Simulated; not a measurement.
# GaH10C2SeN2O3F3 (P2_1/c) (88 atoms): geometry optimisation, part 2 of 2

How does GaH10C2SeN2O3F3 (P2_1/c) (88 atoms) relax, and what do bonds, charges and levels look like afterwards?

Kohn-Sham DFT, PBEsol, PAW (set soft_2), plane waves.

The cell: 4 Ga, 40 H, 8 C, 4 Se, 8 N, 12 O and 12 F. The functional has no dispersion term. Sampling is at Γ alone, for a cell whose shortest periodic width is 8 Å.

So far. Step 3 (Relaxation): The relaxation changed the energy by -318 meV/atom, and atoms moved by 0.21 Å r.m.s., 0.41 Å at most.

## (4) Distances and neighbours after relaxation

Bonds before and after, by the cutoffs listed below:

```
pair  bonds before  bonds after  mean before (Å)  mean after (Å)  spread before (Å)  spread after (Å)
 H-C            16           16            0.961           1.102              0.032             0.001
 H-N            24           24            0.888           1.054              0.050             0.004
F-Ga            12           12            1.911           1.923              0.044             0.016
O-Ga            12           12            1.973           1.973              0.038             0.004
O-Se            12           12            1.710           1.719              0.042             0.009
 C-C             4            4            1.506           1.513              0.013             0.000
 C-N             8            8            1.498           1.475              0.027             0.001
```

Density 2.64 g/cm³, 9.013 Å³ an atom.

Pair distribution functions g(r), in bins of 0.2 Å:

```
r (Å)  total   H-H   H-F   H-O    H-C    H-N  H-Ga
 1.00   1.71  0.00  0.00  0.00   0.00  20.65  0.00
 1.20   1.03  0.00  0.00  0.00  12.45   0.00  0.00
 1.40   0.30  0.00  0.00  0.00   0.00   0.00  0.00
 1.60   0.99  1.69  4.05  0.00   0.00   0.00  0.00
 1.80   1.07  2.59  0.89  0.79   0.00   0.00  0.00
 2.00   0.94  0.00  0.00  0.00   4.17   0.92  0.00
 2.20   0.86  0.32  0.52  1.04   4.64   2.62  0.00
 2.40   0.62  2.46  0.00  0.00   0.00   0.00  0.00
 2.60   1.19  1.21  1.11  0.40   1.19   1.15  0.00
 2.80   0.88  0.85  0.66  0.66   1.01   1.00  0.95
 3.00   1.02  1.52  1.28  1.50   0.00   0.42  1.81
 3.20   1.10  1.56  2.19  1.01   0.00   0.00  1.52
 3.40   0.97  0.73  1.60  0.67   1.41   0.33  1.41
 3.60   1.04  0.73  1.23  1.62   1.18   1.20  0.60
 3.80   0.95  0.54  1.29  1.10   1.08   1.20  1.09
 4.00   0.78  0.39  0.82  0.33   0.61   2.29  0.51
 4.20   1.10  1.26  0.46  1.04   0.56   0.74  1.75
 4.40   0.83  0.82  0.68  0.55   0.65   0.46  1.22
 4.60   1.16  1.04  1.06  1.85   0.51   0.84  1.88
 4.80   1.05  0.72  1.09  1.37   1.19   0.90  1.03
 5.00   0.97  1.27  1.02  1.02   0.47   0.55  1.89
 5.20   0.90  0.47  1.00  1.18   0.73   1.57  0.58
 5.40   1.21  1.14  1.90  1.18   1.37   0.74  1.62
 5.60   1.04  1.50  1.18  0.67   0.76   1.06  0.51
 5.80   1.20  1.15  1.37  1.25   1.64   0.68  0.71
 6.00   0.92  0.68  0.71  0.81   0.45   0.99  1.98
 6.20   0.92  0.93  0.72  0.64   1.33   1.43  0.61
 6.40   0.97  1.07  1.36  1.32   0.79   1.28  0.38
```

Bonds by pair of elements; cutoffs follow the first minimum of g(r), held within bounds set by covalent radii, and pairs that aren't listed don't count as bonded:

```
pair A-B  cutoff (Å)  bonds  mean length (Å)  spread (Å)  shortest (Å)  B about A  A about B
     H-C        1.39     16             1.10       0.001          1.10        0.4          2
     H-N        1.32     24             1.05       0.004          1.05        0.6          3
    F-Ga        2.33     12             1.92       0.016          1.90          1          3
    O-Ga        2.38     12             1.97       0.004          1.97          1          3
    O-Se        2.12     12             1.72       0.009          1.71          1          3
     C-C        1.93      4             1.51           0          1.51          1          1
     C-N        1.88      8             1.48       0.001          1.47          1          1
```

How many atoms have how many bonded neighbours:

```
element  mean   1   2  3  4  6
      C     4   0   0  0  8  0
      F     1  12   0  0  0  0
     Ga     6   0   0  0  0  4
      H     1  40   0  0  0  0
      N     4   0   0  0  8  0
      O     2   0  12  0  0  0
     Se     3   0   0  4  0  0
```

Bond angles, per cent of each kind in bins of 5°:

```
angle (°)  F-Ga-O  C-N-H  H-N-H  H-C-N  C-C-H
    85–90    22.2    0.0    0.0    0.0    0.0
    90–95    44.4    0.0    0.0    0.0    0.0
   95–100     0.0    0.0    0.0    0.0    0.0
  100–105     0.0    0.0    0.0    0.0    0.0
  105–110     0.0   50.0   66.7  100.0   50.0
  110–115     0.0   50.0   33.3    0.0   50.0
  115–120     0.0    0.0    0.0    0.0    0.0
  120–125     0.0    0.0    0.0    0.0    0.0
  125–130     0.0    0.0    0.0    0.0    0.0
  130–135     0.0    0.0    0.0    0.0    0.0
  135–140     0.0    0.0    0.0    0.0    0.0
  140–145     0.0    0.0    0.0    0.0    0.0
  145–150     0.0    0.0    0.0    0.0    0.0
  150–155     0.0    0.0    0.0    0.0    0.0
  155–160     0.0    0.0    0.0    0.0    0.0
  160–165     0.0    0.0    0.0    0.0    0.0
  165–170     0.0    0.0    0.0    0.0    0.0
  170–175    11.1    0.0    0.0    0.0    0.0
  175–180    22.2    0.0    0.0    0.0    0.0
```

Bond angles (no mean is given where the spread exceeds 20°):

```
 angle  count  mean (°)  spread (°)
F-Ga-O     36         -           -
 C-N-H     24       110         1.5
 H-N-H     24       109         2.3
 H-C-N     16       109         0.8
 C-C-H     16       111         0.9
```

Rings of the network by King's shortest-path rule, up to 12 atoms, one path for each pair of neighbours; H, halogens, alkali and alkaline-earth atoms are left out, and the last column divides by all other atoms, bonded or not:

```
ring size (atoms)  rings  per network atom
                8      2             0.056
```

Counting bonds as in the table, all C atoms have 4, all F atoms have 1, all Ga atoms have 6 and all H atoms have 1 bonded neighbour. All rings counted have 8 atoms.

## (5) Single point at the relaxed geometry

One more single point at the end of the walk gives the fuller output and checks the residual forces.

The input, input.yaml:

```yaml
crystal:
  lattice:
    - [9.1107, 0.0, 0.0]
    - [0.0, 8.0382, 0.0]
    - [-0.00851, 0.0, 10.8302]
  atoms:
    - { symbol: Ga, position: [0.31592, 0.82958, 0.36329] }
    - { symbol: Ga, position: [0.68301, 0.32954, 0.13713] }
    - { symbol: Ga, position: [0.68325, 0.17058, 0.63724] }
    - { symbol: Ga, position: [0.31562, 0.67035, 0.86327] }
    [... 78 atom lines left out ...]
    - { symbol: F, position: [0.75527, 0.3975, 0.6507] }
    - { symbol: F, position: [0.24354, 0.8972, 0.8494] }
    - { symbol: F, position: [0.17929, 0.88925, 0.23556] }
    - { symbol: F, position: [0.81942, 0.3888, 0.26503] }
    - { symbol: F, position: [0.81936, 0.11154, 0.76529] }
    - { symbol: F, position: [0.17923, 0.61068, 0.73551] }
kpoints:
  mp_grid: { grid: [1, 1, 1] }
hamiltonian:
  xc: pbesol
scf:
  occupations: { method: gaussian, width: 0.025 }
output:
  forces: true
  stress: true
  populations: true
  dos:
    method: { smearing: { sigma: 0.1 } }
    de: 0.1
    projected: { site_lists: { C: [C], F: [F], Ga: [Ga], H: [H], "N": ["N"] } }
  eigenvalues: true
  write_density: true
  write_potential: true
  volumetric_format: npy
  elf: true
```

Command:

```
$ dft run input.yaml --threads 4 --pin off --max-ram 8192MiB --backend cpu --events-out ev --progress --plain --runs-dir out
```

Numbers of over 12 decimals in the logs are rounded to 6 here.

What it wrote:

```text
[...]
Crystal: 88 atoms, lattice volume = 793.135 Å³
Basis set: ecut = 420 eV, 15549 PW (Γ), exchange–correlation on 128×108×150 points (8 copies of the dense FFT grid, shifted against one another)
Bands: 280, of which v1, the nominal top of the filled ones, is band 192 counted from 1 (191 counted from 0)
Symmetry: 1 space group operations
[...]
k-points: 1
[...]
SCF iter   1: F=—  HF=-58650.840443 eV  |F-HF|=—  |Δ(HF+E_count)|=         —  Δρ=1.03e-2  dr2=6.49e-1  ethr=1.77e-3  ⟨swp⟩=6.0  Hψ=1254  notcnv=0  defer=15
[...]
SCF iter  10: F=-58650.660748 eV  HF=-58650.660748 eV  |F-HF|=1.47e-8  |Δ(HF+E_count)|=   1.53e-7  Δρ=2.07e-6  dr2=3.13e-8  ethr=2.60e-11  ⟨swp⟩=17.0  Hψ=2190  notcnv=0
SCF 1 converged in 10 iterations: F = -58650.660748 eV  dr2 = 3.13e-8
[...]
SCF converged after 10 iterations
Free energy (F): -58650.660748 eV
[...]
Internal energy: -58650.660748 eV  (E = F + TS)
E sigma→0 (E₀):  -58650.660748 eV
Fermi energy:    4.354820 eV
[...]
--- Forces (eV/Å), atoms counted from 1 ---
  atom   1  Ga     0.00145770     0.03358069    -0.03233284
  atom   2  Ga    -0.00026338     0.02980373     0.03886805
  atom   3  Ga    -0.00229772    -0.03483214     0.02543892
  atom   4  Ga     0.00364459    -0.02664783    -0.03503853
  atom   5  H      0.00323654    -0.00023905     0.00665271
  atom   6  H     -0.00867857     0.00352222    -0.01245442
  atom   7  H     -0.00815292     0.00057899    -0.00762558
  atom   8  H      0.00325015    -0.00087241     0.00793017
  atom   9  H     -0.01175211     0.00836275    -0.00091713
  atom  10  H      0.01232648     0.00664274    -0.00032692
  atom  11  H      0.01013480    -0.00728233    -0.00266530
  atom  12  H     -0.01231949    -0.00923514     0.00051398
  atom  13  H      0.00246799     0.00095372    -0.00226990
  atom  14  H     -0.00338518     0.00110672    -0.00081552
[...]
atom  87  F      0.00704663    -0.00545572    -0.02141954
  atom  88  F     -0.00245387    -0.00415389     0.02280945
  max |Σ_I F_I| component: 3.93e-6 eV/Å
--- Stress (GPa, compression-positive) ---
       -0.003138      -0.002362       0.484282
       -0.002362       0.331371      -0.003801
        0.484282      -0.003801       0.451242
  P = ⅓ Tr σ = 0.2598 GPa (2.598 kbar)
--- Band table (eV) ---
[...]
--- Löwdin populations: 88 sites ---
  site symbol       q [e]
     0     Ga     11.9755
     1     Ga     11.9756
     2     Ga     11.9755
[...]
87      F      7.5168
  spilling = 0.007619 (of n_electrons = 384.000000)
```

The job ended after 5.3 s (4 threads of Intel Xeon 6975P-C (Granite Rapids), shared host; peak memory 1.1 GiB; 18 s of CPU time).

The run gave:

```yaml
free_energy: -58650.6607 eV
free_energy_per_atom: -666.4848 eV/atom
scf_cycles: 10
pressure: 0.2598 GPa
r_m_s_force_component: 0.01522 eV/Å
longest_force: 0.05312 eV/Å
fermi_energy: 4.355 eV
spacing_of_highest_filled_and_lowest_empty_level: 4.923 eV
spilling_of_the_projection: 0.007619
```

Löwdin charges by element (they lack the spilled electrons, 0.033 e an atom on average):

```
element  coordination  atoms  mean charge (e)  spread   least    most
      C           all      8           -0.184  0.0031  -0.187  -0.180
      F           all     12           -0.515   0.011  -0.528  -0.500
     Ga           all      4             1.02       0    1.02    1.02
      H           all     40            0.282  0.0657   0.196   0.343
      N           all      8           -0.360  0.0064  -0.367  -0.354
      O           all     12           -0.692  7.0e-4  -0.693  -0.691
     Se           all      4             1.59  1.0e-4    1.59    1.59
```

Density of states as counts of states in windows of 1 eV (from the Fermi level), total and the larger projections:

```
from (eV)  to (eV)  total   F p  H s   N p  C p
      -10       -9   26.4   1.9  6.0  13.7  3.3
       -9       -8    8.3   1.5  0.3   0.6  0.5
       -8       -7   27.2   2.5  3.3   5.3  4.3
       -7       -6   22.3   4.9  2.7   2.4  4.0
       -6       -5   29.0  14.2  2.8   1.1  4.6
       -5       -4   49.4  31.0  2.4   2.7  3.1
       -4       -3   32.3  10.3  0.8   1.1  1.2
       -3       -2   15.6   0.5  0.1   0.1  0.2
       -2        2    0.0   0.0  0.0   0.0  0.0
        2        3    7.8   0.2  0.3   0.1  0.1
        3        4   14.4   0.2  1.2   0.1  0.4
        4        5   12.9   0.5  1.8   0.2  0.7
```

Between -26 and -10 eV lie 134 more states.

The stored curve holds about 344 of the 384 electrons; the rest, give or take the few that broadening carries across the Fermi level, lie in deeper levels below its range.

Not all projections were asked for or kept, so they needn't add up to the total.

The levels nearest the highest filled one (over half full), pooled over k-points and spins:

```
level less the highest filled one (eV)  occupation
                                -0.254           2
                                -0.154           2
                               -0.0913           2
                               -0.0831           2
                               -0.0662           2
                                     0           2
                                  4.92           0
                                  5.10           0
                                  5.13           0
                                  5.38           0
                                  5.59           0
                                  5.80           0
```

Electrostatic potential energy in the ab plane at fractional z = 0.137, with atoms of Ga and H and Se and O and F within 0.2 Å of it. With pseudopotentials it is smooth inside the atoms' cores, unlike the true potential.

Values in eV, 12 rows by 16 columns, each cell a mean:
```
  8   8   8   4  -7   4   8   9   9   9   8   8   8   8   8   8
  8   9   9   8   8   8   8   8   8   9   8   8   8   8   8   8
  8   9   9   9   8   6   1  -2   3   7   8   8   8   7   7   8
  8   8   9   8   7  -2 -16 -14 -14   3   7   9   8   7   7   8
  7   6   6   7   6  -4 -13  -7 -17 -19 -20   4   9   8   8   7
  2 -11  -4   6   7   4  -7 -12  -5 -21 -25   0   8   8   8   6
 -5 -28 -14   4   7   7   6   5   6   2  -7  -6   2   7   7   3
  4  -4 -12  -9   3   6   8   8   6  -6 -18 -18 -10   5   8   6
  7   2 -21 -21   1   6   8   8   7  -4 -17 -18  -8   6   8   8
  7   5  -1  -1   4   6   7   8   8   5  -1  -6  -5   7   9   8
  7   7   5   4   3   5   6   8   8   8   7 -21 -29  -3   8   8
  8   8   7   0 -17   1   7   8   9   9   8  -3 -11   5   8   8
```
Columns run along a (9.1 Å; values clipped at the 3rd and 97th percentile), rows up along b (8.0 Å). Atoms in or near the plane, at fractional coordinates: Ga at (0.68, 0.33), H at (0.27, 0.00), Se at (0.45, 0.64), O at (0.62, 0.56), F at (0.75, 0.10).

Valence density in the ab plane at fractional z = 0.137, with atoms of Ga and H and Se and O and F within 0.2 Å of it. It is the smooth field of the valence electrons, not physical close to the nuclei.

Ten steps, logarithmic in the rise over the least value, from '_' (0 e/Å³) to '@' (30 e/Å³), each cell a mean:
```
__________....::..__________________________________
__________....______________________________________
____________________________________________________
________________________..__________________________
____________________........________________________
__________________..::----::..______________________
__________________::==****--........________________
________________..--**@@@@++------::..______________
________________..::**%%%%++--++**++::..____________
__..::::..________::--====----++**++--..____________
..--====::________....::::..::==++==::______________
::==++==::..________________..::--::....__________..
::--====::..__________________..::----::..________..
..::::--::::....______________..==####==....________
__....::----::::..____________::++@@@@**::..________
____..--==----....____________..--####==..__________
____..::----::..______________....----::..__________
____....::::..____________________..::----..________
______..........__________________..==****--..______
__________........________________::++####==..______
__________..::::::..______________..==****--..______
__________..::--::__________________..::::..________
```
Columns run along a (9.1 Å), rows up along b (8.0 Å). Atoms in or near the plane, at fractional coordinates: Ga at (0.68, 0.33), H at (0.27, 0.00), Se at (0.45, 0.64), O at (0.62, 0.56), F at (0.75, 0.10).

Mean Löwdin charges: C -0.18, F -0.51, Ga +1.02, H +0.28, N -0.36, O -0.69 e (they miss 0.76 % of the electrons, so they add up to more than the cell's charge).

The surroundings of Ga4, one of the 4 Ga atoms, nearest first, numbered as they follow in the input and with coordinates relative to it.

```
atom      x      y      z  distance (Å)  bonds  Löwdin charge (e)
 Ga4   0.00   0.00   0.00          0.00      6               1.02
 F80  -1.41  -0.35   1.23          1.90      1              -0.53
 F88  -1.24  -0.48  -1.38          1.92      1              -0.52
 F84  -0.66   1.82  -0.15          1.94      1              -0.50
 O76   0.54  -1.88   0.18          1.97      2              -0.69
 O70   1.18   0.67   1.44          1.98      2              -0.69
 O67   1.40   0.33  -1.36          1.98      2              -0.69
 H42  -2.70  -0.83  -0.56          2.88      1               0.33
 H29  -0.43  -1.37  -2.57          2.94      1               0.34
 H24  -0.40   2.69   1.15          2.95      1               0.34
```

The column of bonds counts only the pairs H-C within 1.39 Å, H-N within 1.32 Å, F-Ga within 2.33 Å, O-Ga within 2.38 Å, O-Se within 2.12 Å, C-C within 1.93 Å, C-N within 1.88 Å; other neighbours, such as metal atoms beside each other in a compound, aren't counted, and periodic images can show an atom twice.

## (6) Results

| Item | Value |
| --- | --- |
| energy change in the relaxation | -317.6 meV/atom |
| r.m.s. displacement | 0.206 Å |
| largest displacement | 0.405 Å |
| free energy per atom | -666.4848 eV/atom |
| density | 2.645 g/cm³ |
| pressure | 0.2598 GPa |
| r.m.s. force component | 0.01522 eV/Å |
| gap (highest filled to lowest empty level) | 4.923 eV |
| wall time of the 3 DFT runs | 38 s |

In words: Relaxation lowers the energy by 318 meV/atom and moves atoms by 0.21 Å r.m.s.; the r.m.s. force component goes from 4.9 to 0.015 eV/Å, the pressure goes from 22 to 0.26 GPa, and the gap from 4.71 to 4.92 eV. By the final cutoffs no bond was broken or made. First to last step the energy falls by 27.944 eV; the largest move, 0.41 Å, is that of H39. The H-N bonds go from 0.888 Å (spread 0.050) to 1.054 Å (spread 0.004). Counting bonds as in the table, all C atoms have 4, all F atoms have 1, all Ga atoms have 6 and all H atoms have 1 bonded neighbour. Between filled and empty levels lie 4.92 eV at Γ alone; the mesh holds the band edges only if they fold onto it, so the gap at this level can be narrower or closed, while semilocal functionals tend to narrow gaps against experiment.

What to keep in mind: Forces of over 1 eV/Å at the start, largest on N, show that the listed positions lie far from a minimum at this level.

[Logs are printed without paths, hosts, clocks, repeated set-up lines and the standing remarks that a program may print on its own settings, such as how far it seeks lower states.]

[Hosts, paths, dates, database ids (printed as entryN), source tags and the programs' standing remarks are cut or masked in the printed files.]
